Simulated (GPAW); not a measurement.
# Core-hole calculation of the O K edge in Bi2O3 (Pm), part 2 of 4

What does one-electron theory with a core hole give for the O K edge of Bi2O3 (Pm)?

GPAW 26.7.0; X-ray absorption from dipole matrix elements to empty bands, plane-wave PAW LDA.

So far. Step 2 (Ground state of the crystal): The mesh shows a gap of 1.71 eV, so the hole is first treated in a charged cell, without the excited electron. Step 3 (Spectrum without a core hole, O atom 3): Main maxima below 24 eV (height): 0.7 eV (1.78), 3.6 eV (2.72), 9.1 eV (0.93), 12.3 eV (0.97) and 23.1 eV (0.81). A K edge sees empty p states on the absorber.

## 4. Spectrum without a core hole, O atom 4

Without a hole the spectrum is the empty density of states of the right symmetry on the absorber, weighted by matrix elements. It needs only the small cell and serves as the baseline. The data set with a hole of occupation 0 only carries the core orbital.

The absorber has 1 Bi at 2.30 Å and 2 Bi at 2.34 Å (distorted trigonal planar, site symmetry m).

Input file xas.py:

```python
import numpy as np
from ase import Atoms
from ase.parallel import parprint, paropen
from gpaw import GPAW, PW, FermiDirac, Mixer, MixerDif, setup_paths
from gpaw.test import gen
setup_paths.insert(0, '.')
gen('O', name='nch1s', xcname='LDA', corehole=(1, 0, 0), write_xml=True)
from gpaw.mpi import world
world.barrier()

atoms = Atoms('Bi2O3',
    cell=[[4.21828367, 0, 0],
     [0, 3.66641132, 0],
     [-0.56983018, 0, 5.54980352]],
    scaled_positions=[[0.49444252, 0, 0.48989659],
     [0.03012798, 0.5, 0.02868684],
     [0.04321577, 0, 0.2605204],
     [0.2850666, 0.5, 0.68248486],
     [0.50514913, 0.5, 0.21741031]],
    pbc=True)
atoms.calc = calc = GPAW(legacy_gpaw=True, mode=PW(500), xc='LDA', setups={3: 'nch1s'},
    kpts={'size': (6, 7, 5), 'gamma': True}, occupations=FermiDirac(0.02),
    charge=0, mixer=Mixer(0.1, 5, 50), maxiter=150,
    convergence={'density': 0.0001}, txt='scf.txt')
energy = atoms.get_potential_energy() + calc.get_reference_energy()
ef = calc.get_fermi_level()
out = dict(energy=energy, fermi=ef, forces=atoms.get_forces().tolist())
parprint(f'all-electron energy {energy:.4f} eV, Fermi level {ef:.4f} eV')
ev = np.array([[calc.get_eigenvalues(k, s) for k in range(len(calc.get_ibz_k_points()))] for s in range(calc.get_number_of_spins())])
out['homo'], out['lumo'], out['counts'] = ev[ev < ef].max(), ev[ev > ef].min(), sorted(set((ev < ef).sum((0, 2)).tolist()))
out['filled'] = (ev[:, 0] < ef).sum(1).tolist()

from ase.units import Ha
from gpaw.xas import dipole_matrix_elements
nb = int(calc.get_number_of_electrons() / 2) + 54
top, nb = nb, nb + 8 + nb // 12
nscf = calc.fixed_density(kpts={'size': (5, 6, 4), 'gamma': True}, nbands=nb,
    convergence={'bands': top, 'eigenstates': 1e-5}, maxiter=60, txt='nscf.txt')
cell = atoms.cell.array
ops = [cell.T @ U.T @ np.linalg.inv(cell.T) for U in nscf.wfs.kd.symmetry.op_scc]
filled = [24]  # bands filled in the ground state, by spin
E = np.arange(-25, 34, 0.1)
fwhm = np.interp(E, [4, 25], [0.9, 3.5])
Y, X, zero, highest = 0, 0, 1e9, 1e9
for spin in range(nscf.get_number_of_spins()):
    wfs = nscf.wfs
    A = dipole_matrix_elements(wfs.setups[3])
    eps = np.zeros((wfs.kd.nibzkpts, nb))
    d = np.zeros((3, A.shape[1], wfs.kd.nibzkpts, nb), complex)
    for kpt in wfs.kpt_u:
        if kpt.s == spin and 3 in kpt.P_ani:
            eps[kpt.k] = kpt.eps_n * Ha
            d[:, :, kpt.k] = (kpt.weight * wfs.nspins / 2) ** 0.5 * np.inner(A, kpt.P_ani[3])
    world.sum(eps)
    world.sum(d)
    T = np.einsum('amkn,bmkn->abkn', d, d.conj()).real
    T = sum(np.einsum('ai,ijkn,bj->abkn', R, T, R) for R in ops) / len(ops)
    empty = np.ones_like(eps, bool) & (np.arange(nb) >= filled[spin])
    zero, highest = min(zero, eps[empty].min()), min(highest, eps[:, top - 1].min())
    lines = [(eps, T, empty)] if spin == 0 else lines + [(eps, T, empty)]
for eps, T, empty in lines:
    f = np.einsum('aakn->akn', T).reshape(3, -1)
    x = eps.ravel() - zero
    w = np.interp(x, E, fwhm) / 2.35482
    g = np.exp(-0.5 * ((E[:, None] - x) / w) ** 2) / (w * (2 * np.pi) ** 0.5)
    Y = Y + (f * empty.ravel()) @ g.T
    X = X + (f * ~empty.ravel()) @ g.T
out.update(E=E.round(2).tolist(), xas=Y.tolist(), xes=X.tolist(), zero=zero, valid=highest - zero, nk=len(eps), nb=nb)
for i in range(0, len(E), 10):
    parprint(f'{E[i]:7.2f}', *(f'{v:10.3e}' for v in Y[:, i]))
import json
with paropen('out.json', 'w') as f:
    json.dump(out, f)
```

Command:

```
OMP_NUM_THREADS=1 mpirun -n 4 gpaw python xas.py
```

Numbers of over 12 decimals in the logs are rounded to 6 here.

What it wrote:

```text
Input parameters:
  convergence: {density: 0.0001}
  kpts: {gamma: True,
         size: (6, 7, 5)}
  maxiter: 150
  mixer: {backend: pulay,
          beta: 0.1,
          method: separate,
          nmaxold: 5,
          weight: 50}
  mode: {ecut: 500.0,
         name: pw}
  occupations: {fixmagmom: False,
                name: fermi-dirac,
                width: 0.02}
  setups: {3: nch1s}

Initialize ...

[...]
*p    :     0.662075
*d    :     0.000000
--------------------------------

Diagonalizing with gridspacing h=0.050

state   all-electron     PAW
-------------------------------
2s:      -0.872866    -0.873954
2p:      -0.337925    -0.341740
*d:                    0.050276
*f:                    0.077289
-------------------------------
all-electron energy -1175193.4904 eV, Fermi level 5.8342 eV
[...]
32.00  5.831e-05  5.946e-05  6.837e-05
  33.00  5.845e-05  5.751e-05  6.549e-05
[key lines of the parts left out:]
Converged after 17 iterations.
Dipole moment: (-8.083362, -0.000000, -5.867230) |e|*Ang
Free energy:    -33.070855
Fermi level: 5.83424
```

Wall time 43 s (4 MPI ranks of Arm Neoverse V2, shared host); peak memory 0.31 GiB.

The O K spectrum, O atom 4, no core hole (energy from the lowest empty level; intensity scaled to a mean of 1 over the first 20 eV; polarised curves are means over the symmetry-equivalent atoms):

```tsv
E (eV)	isotropic	ε ∥ x	ε ∥ y	ε ∥ z
-2.0	0.00	0.00	0.00	0.00
-1.4	0.00	0.00	0.00	0.00
-0.8	0.01	0.00	0.02	0.00
-0.2	0.18	0.03	0.41	0.10
0.4	0.79	0.35	1.54	0.47
1.0	1.04	1.06	1.40	0.66
1.6	1.40	1.98	1.08	1.15
2.2	1.70	2.21	1.55	1.35
2.8	1.86	1.33	2.84	1.42
3.4	2.42	1.21	4.26	1.78
4.0	2.54	1.35	4.49	1.77
4.6	2.33	1.64	2.67	2.69
5.2	1.89	1.50	1.40	2.79
5.8	0.70	0.56	0.48	1.06
6.4	0.31	0.30	0.24	0.39
7.0	0.42	0.50	0.27	0.49
7.6	0.62	0.73	0.32	0.82
8.2	0.82	0.92	0.46	1.09
8.8	0.89	1.03	0.56	1.09
9.4	0.84	1.07	0.46	0.98
10.0	0.85	1.14	0.36	1.04
10.6	0.97	1.31	0.37	1.24
11.2	1.03	1.38	0.43	1.27
11.8	0.94	1.21	0.51	1.10
12.4	0.84	1.00	0.63	0.89
13.0	0.78	0.83	0.76	0.73
13.6	0.72	0.69	0.84	0.63
14.2	0.66	0.54	0.85	0.59
14.8	0.61	0.43	0.81	0.59
15.4	0.59	0.41	0.78	0.59
16.0	0.59	0.47	0.75	0.54
16.6	0.59	0.56	0.73	0.49
17.2	0.61	0.64	0.73	0.45
17.8	0.62	0.68	0.76	0.43
18.4	0.65	0.70	0.82	0.44
19.0	0.70	0.73	0.90	0.47
19.6	0.76	0.77	1.00	0.52
20.2	0.83	0.83	1.10	0.58
20.8	0.90	0.90	1.17	0.64
21.4	0.96	0.98	1.19	0.71
22.0	0.99	1.05	1.14	0.77
22.6	0.98	1.08	1.03	0.81
23.2	0.93	1.06	0.90	0.83
23.8	0.87	0.99	0.78	0.84
24.4	0.81	0.89	0.70	0.86
25.0	0.78	0.78	0.65	0.90
25.6	0.77	0.70	0.65	0.96
26.2	0.79	0.66	0.68	1.04
26.8	0.83	0.66	0.72	1.11
27.4	0.86	0.67	0.77	1.14
28.0	0.87	0.70	0.80	1.12
28.6	0.87	0.72	0.81	1.07
29.2	0.85	0.73	0.81	1.00
29.8	0.81	0.72	0.79	0.93
30.4	0.78	0.71	0.76	0.87
31.0	0.75	0.69	0.72	0.82
31.6	0.72	0.67	0.69	0.79
```

Main maxima below 24 eV (height): 3.8 eV (2.55), 8.7 eV (0.89), 11.1 eV (1.03) and 22.1 eV (0.99). 

The same matrix elements for filled bands give the O K emission of O atom 4 (ground-state approximation; energy from the lowest empty level, largest value 1):

```tsv
E (eV)	emission
-24.00	0.00
-23.25	0.00
-22.50	0.00
-21.75	0.00
-21.00	0.00
-20.25	0.00
-19.50	0.00
-18.75	0.00
-18.00	0.00
-17.25	0.00
-16.50	0.00
-15.75	0.00
-15.00	0.00
-14.25	0.00
-13.50	0.00
-12.75	0.00
-12.00	0.03
-11.25	0.02
-10.50	0.02
-9.75	0.01
-9.00	0.00
-8.25	0.00
-7.50	0.03
-6.75	0.13
-6.00	0.20
-5.25	0.34
-4.50	0.39
-3.75	0.55
-3.00	0.99
-2.25	0.82
-1.50	0.21
-0.75	0.00
0.00	0.00
0.75	0.00
1.50	0.00
2.25	0.00
3.00	0.00
```

Emission maxima: -2.8 eV (1.00).

## 5. Supercell without a hole, the energy reference

The photon energy needs a difference of total energies, so the cell and mesh of the coming hole run are first run without a hole.

Input file scf.py:

```python
import numpy as np
from ase import Atoms
from ase.parallel import parprint, paropen
from gpaw import GPAW, PW, FermiDirac, Mixer, MixerDif, setup_paths
from gpaw.test import gen
setup_paths.insert(0, '.')
gen('O', name='nch1s', xcname='LDA', corehole=(1, 0, 0), write_xml=True)
from gpaw.mpi import world
world.barrier()

atoms = Atoms('Bi8O12',
    cell=[[0, -7.33282264, 0],
     [-3.64845349, -3.66641132, -5.54980352],
     [4.78811385, 3.66641132, -5.54980352]],
    scaled_positions=[[0.24722126, 0.50783044, 0.00227297],
     [0.74722126, 0.50783044, 0.00227297],
     [0.24722126, 0.00783045, 0.50227296],
     [0.74722126, 0.00783045, 0.50227296],
     [0.76506399, 0.97059259, 0.00072057],
     [0.26506399, 0.97059259, 0.00072057],
     [0.76506399, 0.47059259, 0.50072057],
     [0.26506399, 0.47059259, 0.50072057],
     [0.02160789, 0.84813191, 0.89134768],
     [0.52160788, 0.84813191, 0.89134768],
     [0.02160789, 0.34813192, 0.39134769],
     [0.52160788, 0.34813192, 0.39134769],
     [0.8925333, 0.51622427, 0.80129087],
     [0.3925333, 0.51622427, 0.80129087],
     [0.8925333, 0.01622427, 0.30129087],
     [0.3925333, 0.01622427, 0.30129087],
     [0.00257457, 0.63872028, 0.14386941],
     [0.50257456, 0.63872028, 0.14386941],
     [0.00257457, 0.13872028, 0.64386941],
     [0.50257456, 0.13872028, 0.64386941]],
    pbc=True)
atoms.calc = calc = GPAW(legacy_gpaw=True, mode=PW(500), xc='LDA', setups={8: 'nch1s'},
    kpts={'size': (3, 3, 3), 'gamma': True}, occupations=FermiDirac(0.02),
    charge=0, mixer=Mixer(0.1, 5, 50), maxiter=150,
    convergence={'density': 0.0001}, txt='scf.txt')
energy = atoms.get_potential_energy() + calc.get_reference_energy()
ef = calc.get_fermi_level()
out = dict(energy=energy, fermi=ef, forces=atoms.get_forces().tolist())
parprint(f'all-electron energy {energy:.4f} eV, Fermi level {ef:.4f} eV')
ev = np.array([[calc.get_eigenvalues(k, s) for k in range(len(calc.get_ibz_k_points()))] for s in range(calc.get_number_of_spins())])
out['homo'], out['lumo'], out['counts'] = ev[ev < ef].max(), ev[ev > ef].min(), sorted(set((ev < ef).sum((0, 2)).tolist()))
out['filled'] = (ev[:, 0] < ef).sum(1).tolist()
import json
with paropen('out.json', 'w') as f:
    json.dump(out, f)
```

Command:

```
OMP_NUM_THREADS=1 mpirun -n 4 gpaw python scf.py
```

What it wrote:

```text
Input parameters:
  convergence: {density: 0.0001}
  kpts: {gamma: True,
         size: (3, 3, 3)}
  maxiter: 150
  mixer: {backend: pulay,
          beta: 0.1,
          method: separate,
          nmaxold: 5,
          weight: 50}
  mode: {ecut: 500.0,
         name: pw}
  occupations: {fixmagmom: False,
                name: fermi-dirac,
                width: 0.02}
  setups: {8: nch1s}

Initialize ...

[...]
warnings.warn('Using symmetrized grid: ({},{},{}).\n'.format(*N_c))
<dir> UserWarning: Using symmetrized grid: (45,45,45).

  warnings.warn('Using symmetrized grid: ({},{},{}).\n'.format(*N_c))
<dir> UserWarning: Initial realspace grid (40,40,45) inconsistent with symmetries.
  warnings.warn(
<dir> UserWarning: Using symmetrized grid: (45,45,45).

  warnings.warn('Using symmetrized grid: ({},{},{}).\n'.format(*N_c))
all-electron energy -4700773.9586 eV, Fermi level 5.8382 eV
[key lines of the parts left out:]
Converged after 17 iterations.
Dipole moment: (-0.578598, 9.352254, 0.842904) |e|*Ang
Free energy:   -132.280359
Fermi level: 5.83821
```

The job ended after 1.9 min (4 MPI ranks; peak memory 0.37 GiB; 7.7 min of CPU time).

Reference energy: -4700773.959 eV with the cores included.

(Continued in part 3 of 4.)

[Banner, clock and machine lines of the logs are left out without a mark of their own.]

[Logs are printed without paths, hosts, clocks, repeated set-up lines and the standing remarks that a program may print on its own settings, such as how far it seeks lower states.]

[Hosts, paths, dates, database ids (printed as entryN), source tags and the programs' standing remarks are cut or masked in the printed files.]

[Lists of maxima count a maximum above −3 eV only where it reaches 4 % of the highest in the window and stands out from its surroundings by 2 % of it (1.5 % where it reaches 55 %); shoulders and weaker maxima are passed over, and of the rest the first, up to two pre-edge ones and the few strongest are named.]
